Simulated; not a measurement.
Consider CaSnO3 (R-3).

```
Ca Sn O
1.0
     2.74352    1.58397    5.09550
    -2.74352    1.58397    5.09550
     0.00000   -3.16794    5.09550
Ca Sn O
2 2 6
Direct
  0.63300 0.63300 0.63300
  0.36700 0.36700 0.36700
  0.84470 0.84470 0.84470
  0.15530 0.15530 0.15530
  0.80000 0.04000 0.44700
  0.04000 0.44700 0.80000
  0.44700 0.80000 0.04000
  0.20000 0.96000 0.55300
  0.96000 0.55300 0.20000
  0.55300 0.20000 0.96000
```

The cell and positions come from the Crystallography Open Database and are kept as given unless a step says otherwise. PAW set soft_2, made with PBE.

Gaps computed with an electronic-structure code without a self-energy: LDA 3.24 eV and LDA+SOC 3.24 eV. The mean ε∞ by LDA perturbation theory is 3.78.

Estimate the G0W0@LDA gap with 4×4×4 mesh, 853 empty bands, screening to 200 eV, default PAW files.

About 5.16 eV: on its mesh the run moves the gap from 3.27 eV by +1.92 eV, and the mesh misses the edges by 0.03 eV. One-shot corrections scale roughly with one over ε∞, here 0.26. Bands and cutoff are finite, so the gap is not at the basis limit. The miss can reach some tenths of an eV and take either sign; the mesh is an error of its own. The many-body steps are scalar-relativistic: spin-orbit coupling is not in them.

Wall times in the study that this comes from, which may hold more runs than are used here (CaSnO3, 10 atoms, cutoff 420 eV), all on 1 × NVIDIA H100 80GB HBM3 (shared by up to 3 runs) with 3 threads of AMD EPYC 7R13 (Zen 3), shared host:

| run | level | k-mesh | empty bands | screening cutoff | frequencies | wall time |
| --- | --- | --- | --- | --- | --- | --- |
| SCF and bands | LDA | 6×6×6 | – | – | – | 2.4 s |
| G0W0 | LDA | 4×4×4 | 853 | 200 eV | contour deformation | 86 s |
| SCF and bands | LDA, spin-orbit | 6×6×6 | – | – | – | 6.8 s |
| dielectric response | LDA | 6×6×6 | – | – | – | 1.9 min |

[Paths, hosts, dates, memory and timing lines, banners, echoed tables and standing remarks are left out of the program output.]

[Logs are printed without paths, hosts, clocks, repeated set-up lines and the standing remarks that a program may print on its own settings, such as how far it seeks lower states.]

[Runs of the session that timed out or met a known fault of the program may be left out.]

[Cells called generated may have been cut or substituted from an entry of the Crystallography Open Database or the Materials Project.]

[Hosts, paths, dates, database ids (printed as entryN), source tags and the programs' standing remarks are cut or masked in the printed files.]
